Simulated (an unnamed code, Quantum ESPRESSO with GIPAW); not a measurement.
# K2HS2NO6: reducing one 1H shielding tensor by hand

A GIPAW calculation (PBEsol, plane-wave PAW, Quantum ESPRESSO with GIPAW in a patched development version; no macroscopic shape term) gives this shielding tensor, in ppm and Cartesian axes, for one H site of K2HS2NO6 (atom 23; bound to N, H bond to O at 2.32 Å; site symmetry 2):

```
     11.438        0.000        0.510
      0.000       16.564        0.000
      0.134        0.000       11.962
```

The cell is the C2/c form of a database entry, atoms relaxed, static and at 0 K.

Reference lines, from the same functional and files: 1H: δ = (29.71 − σ) / 1.204, zero at TMS, fitted to 11 measured values, from Ca(BH4)2, Ca(OH)2, CsH2PO4, LiBH4, LiH, MgH2, NaH, NaOH and NH4H2PO4, with a scatter of 0.61 ppm r.m.s., with σ taken with the shape term of a sphere (8.3 ppm here). Kinds of site that fitted badly were split off after the misses were seen, so the scatter is that of the points kept.

**Task.** Find the isotropic shielding, the principal values, span and skew, and the reduced anisotropy and asymmetry, and turn them into shifts.

1. The isotropic value is a third of the trace: (11.438 + 16.564 + 11.962) / 3 = 13.32 ppm.

2. Line positions depend to first order on the symmetric part alone, (σ + σᵀ)/2. The antisymmetric part, at most 0.19 ppm here, drops out. Less the isotropic value, the symmetric part is

```
     -1.883        0.000        0.322
      0.000        3.243        0.000
      0.322        0.000       -1.359
```

3. For this traceless matrix D, let p = tr(D²)/6 = 2.686 and q = det(D)/2 = 3.983. With φ = arccos(q / p^(3/2)) / 3 = 8.41°, the eigenvalues are 2√p cos(φ + 120°·m): 3.24, -1.21 and -2.04. So σ11 = 11.28, σ22 = 12.12 and σ33 = 16.56 ppm.

4. Span Ω = σ33 − σ11 = 5.28 ppm. Skew κ = 3(σ_iso − σ22)/Ω = 0.69.

5. In the Haeberlen order, zz is the value farthest from σ_iso (16.56), yy the nearest (12.12). The reduced anisotropy is σ_zz − σ_iso = 3.24 ppm and η = (σ_yy − σ_xx)/(σ_zz − σ_iso) = 0.26.

6. On the shift scale δ = (29.71 − σ − 8.33) / 1.204: δ_iso = 6.69 ppm, δ11 = 8.39, δ22 = 7.70, δ33 = 4.00 ppm. From the shielding alone, a static powder pattern of a rigid site has its edges at δ11 and δ33 and its peak at δ22; dipolar couplings among these abundant spins would blur it. The line's scatter, 0.61 ppm, is the least error to expect on δ_iso. The slope was fitted to isotropic values, so its use on principal values is an assumption. The sphere's term is a rough estimate taken as isotropic; its anisotropy can move the principal values by a few ppm, most in hexagonal and trigonal cells, where this build's susceptibility is unreliable.

Measured cost of this study's runs, whether or not they are used above (PBEsol, K2HS2NO6, 24 atoms, k-mesh 2×2×2, cutoff 55 Ry), all on 4 MPI ranks of Arm Neoverse V1, shared host:

| program | run | wall time |
| --- | --- | --- |
| Quantum ESPRESSO's pw.x | SCF | 5.6 min |
| Quantum ESPRESSO's gipaw.x | NMR shieldings | 37 min |

Each time is that of one step. Some steps read the files of earlier runs, which need not all be listed here.

[Banner, clock, file and message-heading lines were taken out of the pw.x and gipaw.x logs.]

[Logs are printed without paths, hosts, clocks, repeated set-up lines and the standing remarks that a program may print on its own settings, such as how far it seeks lower states.]

[Hosts, paths, dates, database ids (printed as entryN), source tags and the programs' standing remarks are cut or masked in the printed files.]

[This study's Quantum ESPRESSO runs used a patched development version (8.0dev).]
